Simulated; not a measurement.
**Ga_N (+1) in a 72-atom cell of GaN (P6_3mc)**

Aim: the structure, spin and electronic states of Ga_N in GaN (P6_3mc) with charge +1. The model is a cell of 72 host atoms with 1 N taken out and 1 Ga put in.

Calculated with an electronic-structure code; plane-wave PAW DFT, r2SCAN and PBEsol; relaxation and single points of a defect supercell at fixed charge in a uniform background.

## Step 1: Set-up

The cell holds 72 atoms: 37 Ga and 35 N. Cell: a = 9.550 Å, b = 9.550 Å, c = 10.368 Å, α = 90.0°, β = 90.0°, γ = 120.0°. It derives from GaN (space group P6_3mc). Nearest the centre at fractional (0.556, 0.444, 0.438): Ga35 at 0.00 Å, Ga26 at 1.95 Å, Ga58 at 1.95 Å, Ga34 at 1.95 Å, Ga33 at 1.95 Å, N28 at 3.18 Å, N32 at 3.18 Å, N60 at 3.18 Å. The cell carries charge +1.

As a file:

```xyz
72
Lattice="9.5498 0.0000 0.0000 -4.7749 8.2704 0.0000 0.0000 0.0000 10.3677" Properties=species:S:1:pos:R:3 pbc="T T T"
Ga    1.5916    0.9189    2.5873
Ga    0.0000    1.8379    5.1792
N     1.5916    0.9189    4.5405
N     0.0000    1.8379    1.9486
Ga    1.5916    0.9189    7.7711
Ga    0.0000    1.8379   10.3630
N     1.5916    0.9189    9.7243
N     0.0000    1.8379    7.1324
Ga    0.0000    3.6757    2.5873
Ga   -1.5916    4.5947    5.1792
N     0.0000    3.6757    4.5405
N    -1.5916    4.5947    1.9486
Ga    0.0000    3.6757    7.7711
Ga   -1.5916    4.5947   10.3630
N     0.0000    3.6757    9.7243
N    -1.5916    4.5947    7.1324
Ga   -1.5916    6.4325    2.5873
Ga   -3.1833    7.3515    5.1792
N    -1.5916    6.4325    4.5405
N    -3.1833    7.3515    1.9486
Ga   -1.5916    6.4325    7.7711
Ga   -3.1833    7.3515   10.3630
N    -1.5916    6.4325    9.7243
N    -3.1833    7.3515    7.1324
Ga    4.7749    0.9189    2.5873
Ga    3.1833    1.8379    5.1792
N     4.7749    0.9189    4.5405
N     3.1833    1.8379    1.9486
Ga    4.7749    0.9189    7.7711
Ga    3.1833    1.8379   10.3630
N     4.7749    0.9189    9.7243
N     3.1833    1.8379    7.1324
Ga    3.1833    3.6757    2.5873
Ga    1.5916    4.5947    5.1792
Ga    3.1833    3.6757    4.5405
N     1.5916    4.5947    1.9486
Ga    3.1833    3.6757    7.7711
Ga    1.5916    4.5947   10.3630
N     3.1833    3.6757    9.7243
N     1.5916    4.5947    7.1324
Ga    1.5916    6.4325    2.5873
Ga    0.0000    7.3515    5.1792
N     1.5916    6.4325    4.5405
N     0.0000    7.3515    1.9486
Ga    1.5916    6.4325    7.7711
Ga    0.0000    7.3515   10.3630
N     1.5916    6.4325    9.7243
N     0.0000    7.3515    7.1324
Ga    7.9582    0.9189    2.5873
Ga    6.3665    1.8379    5.1792
N     7.9582    0.9189    4.5405
N     6.3665    1.8379    1.9486
Ga    7.9582    0.9189    7.7711
Ga    6.3665    1.8379   10.3630
N     7.9582    0.9189    9.7243
N     6.3665    1.8379    7.1324
Ga    6.3665    3.6757    2.5873
Ga    4.7749    4.5947    5.1792
N     6.3665    3.6757    4.5405
N     4.7749    4.5947    1.9486
Ga    6.3665    3.6757    7.7711
Ga    4.7749    4.5947   10.3630
N     6.3665    3.6757    9.7243
N     4.7749    4.5947    7.1324
Ga    4.7749    6.4325    2.5873
Ga    3.1833    7.3515    5.1792
N     4.7749    6.4325    4.5405
N     3.1833    7.3515    1.9486
Ga    4.7749    6.4325    7.7711
Ga    3.1833    7.3515   10.3630
N     4.7749    6.4325    9.7243
N     3.1833    7.3515    7.1324
```

The host's dielectric constants go in as inputs: (5.83, 5.83, 6.02) for the electrons alone, (10.10, 10.10, 11.19) with the ions, computed on the host (DFPT, PBEsol, on the r2SCAN cell), and a cell off the functional's own equilibrium shifts the ionic part.

The cell's shortest repeat is 9.5 Å.

Spin is on, and the cell's moment is fixed at 1 μB.

## Step 2: Geometry, r2SCAN

Each atom starts 0.05 Å or so off its site in a random direction: a symmetric start keeps its symmetry, and would miss off-centre moves and Jahn–Teller distortions. Forces are taken at one point at (¼, ¼, ¼). The cell holds 1 electron fewer than the neutral one, with a uniform background that keeps it neutral on the whole. The electron count is odd, so at least one spin is unpaired; this run locks the moment at 1 μB.

qp1_M1.relax/input.yaml

```yaml
crystal:
  lattice:
    - [3.18327254, 0.0, 0.0]
    - [-1.59163627, 2.75679489, 0.0]
    - [0.0, 0.0, 5.18383161]
  atoms:
    - { symbol: Ga, position: [0.66666667, 0.33333333, 0.49910624] }
    - { symbol: Ga, position: [0.33333333, 0.66666667, 0.99910624] }
    - { symbol: "N", position: [0.66666667, 0.33333333, 0.87589376] }
    - { symbol: "N", position: [0.33333333, 0.66666667, 0.37589376] }
  supercell: [3, 3, 2]
  defects: [{ substitution: { at: 34, symbol: Ga } }]
total_charge: 1
basis:
  ecutwfc: 500
  xc_grid: 2
hamiltonian:
  xc: r2scan
  pseudopotentials: { kind: paw, paw: { folder: soft_1 } }
kpoints:
  mp_grid: { grid: [1, 1, 1], shift: [0.25, 0.25, 0.25] }
magnetization:
  spin_polarized: true
  initial_magnetization: 1
  spin_locking: { lock_magnetization: hard }
scf:
  occupations: { method: fixed }
  max_iter: 80
output:
  forces: true
  charged_corrections: { epsilon: [5.83, 5.83, 6.02], static_epsilon: [10.1, 10.1, 11.19] }
relax:
  f_tol: 0.02
  max_steps: 80
  random_displacement: { amplitude: 0.05, seed: 7077 }
checkpoint:
  write: "../qp1_M1.relax.run"
  compress: false
  write_wavefunctions: true
  write_every: 100000
```

Started as:

```
dft run input.yaml --threads 4 --pin off --max-ram 15073MiB --backend cpu --events-out ev --progress --plain --runs-dir out
```

Numbers of over 12 decimals in the logs are rounded to 6 here.

Log:

```text
[... repeated set-up lines and file paths are left out, and long positions are rounded to six places ...]
Warning: This run holds its total moment fixed (magnetization.spin_locking.lock_magnetization: hard) and mixes its density by anderson or broyden (scf.mixing.algorithm, typed or taken by auto). [...]
Engine: dft, aarch64-unknown-linux-gnu
Pseudopotentials: kind: paw
Pseudopotential: Ga, paw, valence charge 13, recommended cutoff 500 eV (meta_gga), soft_1/Ga.paw
Pseudopotential: N, paw, valence charge 5, recommended cutoff 500 eV (meta_gga), soft_1/N.paw
Functional definition: r2SCAN
  parameter k0 = 0.174
  parameter k1 = 0.065
  parameter a1 = 4.9479
  exchange = r2scan_x(k0 = k0, k1 = k1, a1 = a1)
  correlation = r2scan_c
Crystal: 72 atoms, lattice volume = 818.845 Å³
Basis set: ecut = 500 eV, 20899 PW (Γ), exchange–correlation on 144×144×160 points (8 copies of the dense FFT grid, shifted against one another)
Bands: 400, of which v1, the nominal top of the filled ones, is band 328 counted from 1 (327 counted from 0)
Symmetry: 1 space group operations
k-points: 1
Non-local potential: Ga, projectors of the file, l = 0: 2, l = 1: 2, l = 2: 3, l = 3: 1
Non-local potential: N, projectors of the file, l = 0: 2, l = 1: 2, l = 2: 1
PAW form: soft (Blöchl's): semilocal exchange-correlation on the pseudo side does not see the compensation charge
PAW frozen core: Ga, regenerated for the run's functional (the file was generated under x = pbe(κ = 0.804, μ = 0.219515), c = pbe(β = 0.066725))
PAW frozen core: N, regenerated for the run's functional (the file was generated under x = pbe(κ = 0.804, μ = 0.219515), c = pbe(β = 0.066725))
PAW one-centre angular grid: Ga, 590 points (default); XC on 160 Gauss nodes
PAW one-centre angular grid: N, 302 points (default); XC on 160 Gauss nodes
Initial density: superposition of atomic densities (chi_scale 0.1, normalization cell, long waves kept (reshape's long-wave potential 0.49 eV rms))
Starting moments: Σ|m| = 1 μB on 72 of 72 sites
Initial wavefunctions: pseudopotential atomic-orbital guess
Functional: x = r2scan, c = r2scan; τ floored in thin density (d = 2e-4 eV/Å³)
SCF iter   1: F=—  HF=-153772.622363 eV  |F-HF|=—  |Δ(HF+E_count)|=         —  Δρ=5.74e-2 (↑5.68e-2 ↓5.74e-2)  dr2=1.06e2  dr2_τ=2.18e0  dr2_m=2.87e-2  M=1.000 μB ∫|m|=1.029 μB  β_m=1.20  ethr=3.10e-3  ⟨swp⟩=4.0  Hψ=2151  notcnv=0  defer=140
preconditioner: auto → Resta (q_TF=auto, 2.629 Å⁻¹)  ε∞=4.4  [insulator: Δε(μ)=0.108 eV  Ē_g=18.014 eV  n_scr=236 (ndim 8)  ℏωp=33.2 eV  f_vac=0.000  ε∞_Penn≈4.4]
spin=Collinear: Resta preconditioning applied to the charge; magnetization (m = ρ↑ − ρ↓) channel mixes plain (no charge-response kernel on spin).
SCF iter   2: F=—  HF=-153756.460354 eV  |F-HF|=—  |Δ(HF+E_count)|=    1.62e1  Δρ=3.76e-2 (↑3.76e-2 ↓3.75e-2)  dr2=3.59e1  dr2_τ=1.18e-1  dr2_m=3.41e-2  M=1.000 μB ∫|m|=1.248 μB  β_m=1.20  ethr=3.10e-3  ⟨swp⟩=2.0  Hψ=1542  notcnv=0  defer=136  κ⁻¹=1.0e0(r=1)
SCF iter   3: F=—  HF=-153753.044086 eV  |F-HF|=—  |Δ(HF+E_count)|=    3.42e0  Δρ=1.90e-2 (↑1.87e-2 ↓1.90e-2)  dr2=7.71e0  dr2_τ=5.61e-2  dr2_m=1.16e-2  M=1.000 μB ∫|m|=1.337 μB  β_m=1.20  ethr=3.10e-3  ⟨swp⟩=2.0  Hψ=1262  notcnv=0  defer=139  κ⁻¹=1.6e-1(r=2)
SCF iter   4: F=—  HF=-153752.670752 eV  |F-HF|=—  |Δ(HF+E_count)|=   3.73e-1  Δρ=9.63e-3 (↑9.63e-3 ↓9.52e-3)  dr2=1.77e0  dr2_τ=1.71e-2  dr2_m=3.01e-3  M=1.000 μB ∫|m|=1.408 μB  β_m=1.20  ethr=1.18e-3  ⟨swp⟩=2.5  Hψ=1202  notcnv=0  defer=139  κ⁻¹=1.1e-2(r=3)
SCF iter   5: F=—  HF=-153752.621837 eV  |F-HF|=—  |Δ(HF+E_count)|=   4.89e-2  Δρ=3.27e-3 (↑3.25e-3 ↓3.27e-3)  dr2=2.79e-1  dr2_τ=2.67e-3  dr2_m=1.17e-2  M=1.000 μB ∫|m|=1.831 μB  β_m=1.20  ethr=2.70e-4  ⟨swp⟩=2.5  Hψ=1330  notcnv=0  defer=141  κ⁻¹=2.9e-3(r=4)
SCF iter   6: F=—  HF=-153752.703985 eV  |F-HF|=—  |Δ(HF+E_count)|=   8.21e-2  Δρ=2.10e-3 (↑2.02e-3 ↓2.10e-3)  dr2=1.65e-1  dr2_τ=5.51e-4  dr2_m=1.56e-3  M=1.000 μB ∫|m|=2.128 μB  β_m=1.20  ethr=4.26e-5  ⟨swp⟩=3.0  Hψ=1435  notcnv=0  defer=141  κ⁻¹=5.0e-4(r=5)
SCF iter   7: F=—  HF=-153752.714631 eV  |F-HF|=—  |Δ(HF+E_count)|=   1.06e-2  Δρ=1.24e-3 (↑1.23e-3 ↓1.24e-3)  dr2=4.66e-2  dr2_τ=3.17e-4  dr2_m=4.14e-4  M=1.000 μB ∫|m|=2.198 μB  β_m=1.20  ethr=2.52e-5  ⟨swp⟩=3.0  Hψ=1432  notcnv=0  defer=141  κ⁻¹=4.4e-4(r=6)
SCF iter   8: F=—  HF=-153752.729078 eV  |F-HF|=—  |Δ(HF+E_count)|=   1.44e-2  Δρ=7.32e-4 (↑7.32e-4 ↓6.91e-4)  dr2=1.01e-2  dr2_τ=6.47e-5  dr2_m=7.00e-4  M=1.000 μB ∫|m|=2.199 μB  β_m=1.20  ethr=7.12e-6  ⟨swp⟩=3.0  Hψ=1331  notcnv=0  defer=141  κ⁻¹=5.5e-5(r=7)
SCF iter   9: F=—  HF=-153752.731949 eV  |F-HF|=—  |Δ(HF+E_count)|=   2.87e-3  Δρ=4.90e-4 (↑4.90e-4 ↓4.51e-4)  dr2=3.77e-3  dr2_τ=1.59e-5  dr2_m=3.87e-5  M=1.000 μB ∫|m|=2.150 μB  β_m=1.20  ethr=1.55e-6  ⟨swp⟩=3.0  Hψ=1546  notcnv=0  defer=141  κ⁻¹=2.6e-5(r=8)
SCF iter  10: F=—  HF=-153752.733191 eV  |F-HF|=—  |Δ(HF+E_count)|=   1.24e-3  Δρ=1.94e-4 (↑1.78e-4 ↓1.94e-4)  dr2=7.85e-4  dr2_τ=4.28e-6  dr2_m=1.11e-5  M=1.000 μB ∫|m|=2.151 μB  β_m=1.20  ethr=5.75e-7  ⟨swp⟩=2.0  Hψ=1391  notcnv=0  defer=140  κ⁻¹=1.7e-5(r=8)
SCF iter  11: F=—  HF=-153752.733227 eV  |F-HF|=—  |Δ(HF+E_count)|=   3.57e-5  Δρ=6.29e-5 (↑6.29e-5 ↓5.70e-5)  dr2=6.24e-5  dr2_τ=6.30e-7  dr2_m=5.89e-6  M=1.000 μB ∫|m|=2.163 μB  β_m=1.20  ethr=1.20e-7  ⟨swp⟩=2.5  Hψ=1328  notcnv=0  defer=141  κ⁻¹=1.7e-5(r=8)
SCF iter  12: F=—  HF=-153752.733293 eV  |F-HF|=—  |Δ(HF+E_count)|=   6.66e-5  Δρ=3.98e-5 (↑3.85e-5 ↓3.98e-5)  dr2=2.27e-5  dr2_τ=1.86e-7  dr2_m=1.06e-6  M=1.000 μB ∫|m|=2.159 μB  β_m=1.20  ethr=9.53e-9  ⟨swp⟩=3.0  Hψ=1327  notcnv=0  defer=141  κ⁻¹=9.2e-6(r=8)
SCF iter  13: F=—  HF=-153752.733332 eV  |F-HF|=—  |Δ(HF+E_count)|=   3.84e-5  Δρ=2.48e-5 (↑2.38e-5 ↓2.48e-5)  dr2=9.65e-6  dr2_τ=6.94e-8  dr2_m=4.07e-7  M=1.000 μB ∫|m|=2.158 μB  β_m=1.20  ethr=1.53e-9  ⟨swp⟩=4.0  Hψ=2553  notcnv=0  κ⁻¹=2.6e-5(r=8)
SCF iter  14: F=—  HF=-153752.733344 eV  |F-HF|=—  |Δ(HF+E_count)|=   1.20e-5  Δρ=1.33e-5 (↑1.33e-5 ↓1.29e-5)  dr2=4.19e-6  dr2_τ=2.11e-8  dr2_m=8.74e-8  M=1.000 μB ∫|m|=2.158 μB  β_m=1.20  ethr=1.47e-9  ⟨swp⟩=4.0  Hψ=2332  notcnv=0  κ⁻¹=7.9e-6(r=8)
SCF iter  15: F=-153752.733345 eV  HF=-153752.733345 eV  |F-HF|=1.38e-8  |Δ(HF+E_count)|=   1.10e-6  Δρ=6.33e-6 (↑5.88e-6 ↓6.33e-6)  dr2=1.08e-6  dr2_τ=5.26e-9  dr2_m=2.17e-8  M=1.000 μB ∫|m|=2.158 μB  ethr=6.40e-10  ⟨swp⟩=3.5  Hψ=2119  notcnv=0
SCF 1 converged in 15 iterations: F = -153752.733345 eV  dr2 = 1.08e-6
  greatest PAW one-centre occupation: 0.995 electrons in one spin orbital (limit 2), on the Ga atom at site 32 (counted from 0), in its partial waves of l = 2
[...]
SCF iter   2: F=—  HF=-153760.806331 eV  |F-HF|=—  |Δ(HF+E_count)|=   2.88e-4  Δρ=1.19e-4 (↑1.19e-4 ↓1.18e-4)  dr2=1.59e-4  dr2_τ=3.89e-7  dr2_m=9.48e-8  M=1.000 μB ∫|m|=2.187 μB  β_m=1.20  ethr=5.15e-8  ⟨swp⟩=2.0  Hψ=1531  notcnv=0  defer=136  κ⁻¹=1.0e0(r=1)
SCF iter   3: F=—  HF=-153760.806321 eV  |F-HF|=—  |Δ(HF+E_count)|=   1.01e-5  Δρ=6.05e-5 (↑5.91e-5 ↓6.05e-5)  dr2=4.30e-5  dr2_τ=2.20e-7  dr2_m=6.33e-8  M=1.000 μB ∫|m|=2.187 μB  β_m=1.20  ethr=2.43e-8  ⟨swp⟩=2.0  Hψ=879  notcnv=0  defer=136  κ⁻¹=1.6e-1(r=2)
SCF iter   4: F=—  HF=-153760.806829 eV  |F-HF|=—  |Δ(HF+E_count)|=   5.08e-4  Δρ=1.54e-5 (↑1.54e-5 ↓1.50e-5)  dr2=7.36e-6  dr2_τ=3.83e-8  dr2_m=2.00e-8  M=1.000 μB ∫|m|=2.187 μB  β_m=1.20  ethr=6.56e-9  ⟨swp⟩=2.0  Hψ=1249  notcnv=0  defer=136  κ⁻¹=8.4e-3(r=3)
SCF iter   5: F=—  HF=-153760.806832 eV  |F-HF|=—  |Δ(HF+E_count)|=   2.39e-6  Δρ=7.63e-6 (↑7.63e-6 ↓7.58e-6)  dr2=2.13e-6  dr2_τ=6.92e-9  dr2_m=9.25e-9  M=1.000 μB ∫|m|=2.187 μB  β_m=1.20  ethr=1.12e-9  ⟨swp⟩=2.0  Hψ=1249  notcnv=0  defer=136  κ⁻¹=1.7e-3(r=4)
SCF iter   6: F=—  HF=-153760.806832 eV  |F-HF|=—  |Δ(HF+E_count)|=   4.99e-7  Δρ=5.24e-6 (↑4.69e-6 ↓5.24e-6)  dr2=7.17e-7  dr2_τ=2.24e-9  dr2_m=4.63e-9  M=1.000 μB ∫|m|=2.187 μB  β_m=1.20  ethr=3.25e-10  ⟨swp⟩=2.0  Hψ=879  notcnv=0  defer=136  κ⁻¹=6.9e-4(r=5)
SCF iter   7: F=—  HF=-153760.806832 eV  |F-HF|=—  |Δ(HF+E_count)|=   5.56e-8  Δρ=1.34e-6 (↑1.34e-6 ↓1.21e-6)  dr2=5.16e-8  dr2_τ=2.22e-10  dr2_m=1.74e-9  M=1.000 μB ∫|m|=2.187 μB  β_m=1.20  ethr=1.53e-11  ⟨swp⟩=2.0  Hψ=2342  notcnv=0  κ⁻¹=1.2e-4(r=6)
SCF iter   8: F=-153760.806832 eV  HF=-153760.806832 eV  |F-HF|=2.70e-8  |Δ(HF+E_count)|=   2.38e-8  Δρ=8.04e-7 (↑8.04e-7 ↓7.58e-7)  dr2=2.16e-8  dr2_τ=7.98e-11  dr2_m=1.52e-10  M=1.000 μB ∫|m|=2.187 μB  ethr=7.87e-12  ⟨swp⟩=3.0  Hψ=1678  notcnv=0
SCF 8 converged in 8 iterations: F = -153760.806832 eV  dr2 = 2.16e-8
relax step   8: F+E_penalty+E_count = -153760.80683224 eV  Δ(F+E_penalty+E_count) = -2.700e-4 eV  max|allowed force component| = 5.447e-3 eV/Å  Δτ_max = 0.0022 Å  (8 SCF iters, accepted)
NSCF: frozen V_eff on 1 k-points
the band table was solved once a step of the walk had ended and its energy, with any forces and stress, was formed, with the checks that follow a solve (3015 applications of the Hamiltonian). They found nothing against the state; [...]
iter 1 solved again at ethr=3.31e-12 eV; its pass at ethr=3.10e-3 eV (dr2=2.17e-8 eV) is discarded
SCF iter   1: F=—  HF=-153760.806832 eV  |F-HF|=—  |Δ(HF+E_count)|=         —  Δρ=8.04e-7 (↑8.04e-7 ↓7.58e-7)  dr2=2.16e-8  dr2_τ=8.01e-11  dr2_m=1.52e-10  M=1.000 μB ∫|m|=2.187 μB  β_m=1.20  ethr=3.31e-12  ⟨swp⟩=2.5  Hψ=2813  notcnv=0
SCF iter   2: F=-153760.806832 eV  HF=-153760.806832 eV  |F-HF|=1.48e-8  |Δ(HF+E_count)|=   1.68e-8  Δρ=6.06e-7 (↑6.02e-7 ↓6.06e-7)  dr2=1.31e-8  dr2_τ=4.08e-11  dr2_m=2.72e-11  M=1.000 μB ∫|m|=2.187 μB  ethr=3.30e-12  ⟨swp⟩=2.5  Hψ=1464  notcnv=0
SCF 9 converged in 2 iterations: F = -153760.806832 eV  dr2 = 1.31e-8
NSCF: frozen V_eff on 1 k-points
the band table was solved once a step of the walk had ended and its energy, with any forces and stress, was formed, with the checks that follow a solve (2218 applications of the Hamiltonian). They found nothing against the state; [...]
SCF converged after 2 iterations
Stability not checked: this state was not tested for a lower state beside it, because the mixer in use, unlike msr1, does not test its closes by its own steps (another_mixer; see scf.mixing.algorithm and scf.lower_state_search)
Magnetization: 1.0000 μB (328.0000 up, 327.0000 down)
Absolute magnetization: 2.2129 μB (∫|ρ↑−ρ↓|, with the PAW one-centre terms)
Spin contamination: 0.7133 ħ² per cell (⟨S²⟩ above its minimum at these occupations)
Per-site moments (μB) at R_I (Å): [(-0.000225178, 0.800224), (0.000224489, 0.799949), (0.00758391, 0.782771), [... 69 left out ...]
Free energy (F): -153760.806832 eV
Harris-Foulkes:  -153760.806832 eV  (|F-HF|=1.48e-8)
Internal energy: -153760.806832 eV  (E = F + TS)
E sigma→0 (E₀):  -153760.806832 eV
Fermi energy:    10.704537 (↑ 10.700771, ↓ 10.704537) eV
--- Per-component energies (eV) ---
  E_band       = -482.771784
  E_kinetic    = 8646.902110
  E_local      = -51802.761139  (includes V_loc(G=0)·N_el)
  E_nonlocal   = -2044.644337
  E_hartree    = 33053.124164
  E_xc         = -4171.006582
  E_vxc        = -5017.569386  (∫ρ·V_xc dr)
  E_paw        = -78949.280822  (= ΣΔE_a)
  E_vpaw       = -16644.296792  (= ΣTr[D̂ρ^β])
  E_aug_tail   = 0.000970  (compensation charges beyond the density's cutoff)
  E_vtau       = 273.348608  (kinetic-family band-sum trace: ∫τ·v_τ [+ j·A + Jᵃ·Aᵃ] dr)
  E_ewald      = -58467.943010
  E_core_change = -25.198186  (= ΣΔE_core)
  E_smearing   = -0.000000  (= −TS)
  E_closure    = 0.000000  (closes the sum)
  E_deformation_potential = 18.328297  (in the stress; not in F)
  Σ components = -153760.806832   (vs F -153760.806832, Δ=0.00e0)
--- Forces (eV/Å), atoms counted from 1 ---
  atom   1  Ga     0.00158505     0.00025693    -0.00222832
  atom   2  Ga    -0.00034659     0.00241960     0.00288717
  [... 23 atoms left out ...]
  atom  26  Ga     0.00138609    -0.00028171     0.00551773
  [... 1 atom left out ...]
  atom  28  N     -0.00080061    -0.00009674     0.00078393
  [... 3 atoms left out ...]
  atom  32  N      0.00052222    -0.00193970     0.00121280
  atom  33  Ga     0.00206882     0.00385429    -0.00187627
  atom  34  Ga    -0.00209163    -0.00292882    -0.00186934
  atom  35  Ga     0.00103251     0.00115958     0.00327096
  atom  36  N      0.00022771    -0.00141163     0.00004021
  [... 21 atoms left out ...]
  atom  58  Ga     0.00342545    -0.00465336    -0.00219421
  [... 1 atom left out ...]
  atom  60  N     -0.00035791    -0.00214501    -0.00479695
  [... 3 atoms left out ...]
  atom  64  N     -0.00145695     0.00114075     0.00247638
  [... 8 atoms left out ...]
  max |Σ_I F_I| component: 5.25e-3 eV/Å
--- Charged-cell corrections in eV (Makov–Payne, q = +1.000 e, ε = [10.100, 10.100, 11.190]) ---
  F (periodic)     = -153760.806832  (uncorrected; the corrections below are reported, never added to it)
  E_corr1          = +0.209877  (monopole, q²α_M/2ε̄L, of the cell on which ε is isotropic)
  F Makov-Payne    = -153760.596955  (F + E_corr1; no measured alignment; for a localised charge, not one spread in a band: unchecked)
  no potential alignment in this run, which stands beside a crystal: run the host's input off dft write-host-input, and read the two finished runs by dft place-levels (neither reads a slab, a wire or a sheet, whose cell leaves a vacuum)
--- Band table (eV) ---
  k-point 0 ↑: bands = ["-7.0439", "-6.8416", "-6.8335", "-6.7468", [... 392 left out ...] "18.9527", "18.9788", "19.0397", "19.1273"]
  k-point 0 ↓: bands = ["-7.0289", "-6.8270", "-6.8119", "-6.7300", [... 392 left out ...] "18.9696", "19.0011", "19.0433", "19.1458"]
--- Relaxed structure (8 steps of the walk, 6 accepted, 0 SCFs on fresh bases) ---
  F+E_penalty+E_count = -153760.80683224 eV   max|allowed force component| = 5.447e-3 eV/Å
  atoms:
    - { symbol: Ga, position: [0.222236, 0.110242, 0.248270] }
    - { symbol: Ga, position: [0.110371, 0.222054, 0.499708] }
    [... 23 atoms left out ...]
    - { symbol: Ga, position: [0.422817, 0.190307, 0.508680] }
    [... 1 atom left out ...]
    - { symbol: N, position: [0.440127, 0.212905, 0.177129] }
    [... 3 atoms left out ...]
    - { symbol: N, position: [0.441667, 0.216898, 0.693893] }
    - { symbol: Ga, position: [0.557136, 0.441339, 0.205558] }
    - { symbol: Ga, position: [0.429151, 0.576860, 0.515488] }
    - { symbol: Ga, position: [0.555656, 0.445059, 0.427453] }
    - { symbol: N, position: [0.443188, 0.557704, 0.180501] }
    [... 21 atoms left out ...]
    - { symbol: Ga, position: [0.811327, 0.580252, 0.511228] }
    [... 1 atom left out ...]
    - { symbol: N, position: [0.786274, 0.559775, 0.178257] }
    [... 3 atoms left out ...]
    - { symbol: N, position: [0.784018, 0.559363, 0.695187] }
    [... 8 atoms left out ...]
```

Elapsed: 10 min, on 4 threads of Arm Neoverse V2, shared host; peak memory 5 GiB; 42 min of CPU time.

The steps of the relaxation:

| step | energy less that of the first step (eV) | largest force component (eV/Å) |
| --- | --- | --- |
| 1 | 0.0000 | 10.8839 |
| 2 | -6.1875 | 3.7288 |
| 3 | -7.9904 | 0.6213 |
| 4 | -7.9830 | 0.6124 |
| 5 | -8.0697 | 0.0943 |
| 6 | -7.9728 | 0.7495 |
| 7 | -8.0732 | 0.0237 |
| 8 | -8.0735 | 0.0054 |

Relaxation steps 4, 6 were tried and not accepted.

The atoms that moved most (Å, from the sites as typed, ahead of the random displacement, the mean shift of all atoms taken out):

| atom | dx | dy | dz | length |
| --- | --- | --- | --- | --- |
| Ga33 | 0.029 | -0.031 | -0.451 | 0.453 |
| Ga34 | -0.248 | 0.171 | 0.170 | 0.346 |
| Ga58 | 0.202 | 0.199 | 0.126 | 0.310 |
| Ga26 | -0.055 | -0.269 | 0.099 | 0.292 |
| N28 | 0.003 | -0.082 | -0.107 | 0.135 |
| N60 | 0.060 | 0.030 | -0.096 | 0.117 |
| Ga30 | -0.002 | -0.052 | -0.095 | 0.108 |
| N40 | -0.034 | 0.021 | 0.097 | 0.105 |

The largest force component ends at 0.0054 eV/Å, within the tolerance of 0.02 eV/Å. The energy fell by 8.07 eV, counted from the randomly displaced start.

Neighbours of Ga35 at the end:

| atom | distance (Å) |
| --- | --- |
| Ga26 | 2.270 |
| Ga58 | 2.287 |
| Ga33 | 2.301 |
| Ga34 | 2.323 |
| N36 | 3.166 |
| N59 | 3.196 |
| N11 | 3.202 |
| N60 | 3.211 |
| N27 | 3.212 |
| N28 | 3.228 |
| N43 | 3.230 |
| N3 | 3.269 |
| N67 | 3.270 |

[end of part 1 of 2]

[Logs are printed without paths, hosts, clocks, repeated set-up lines and the standing remarks that a program may print on its own settings, such as how far it seeks lower states.]

[Hosts, paths, dates, database ids (printed as entryN), source tags and the programs' standing remarks are cut or masked in the printed files.]

[A defect's name tells the site on which it was built; relaxed atoms can leave that site.]

[For some hosts the program warned that the k-mesh of the response run may be too coarse for force constants and the static dielectric constant; such warnings are not shown here.]
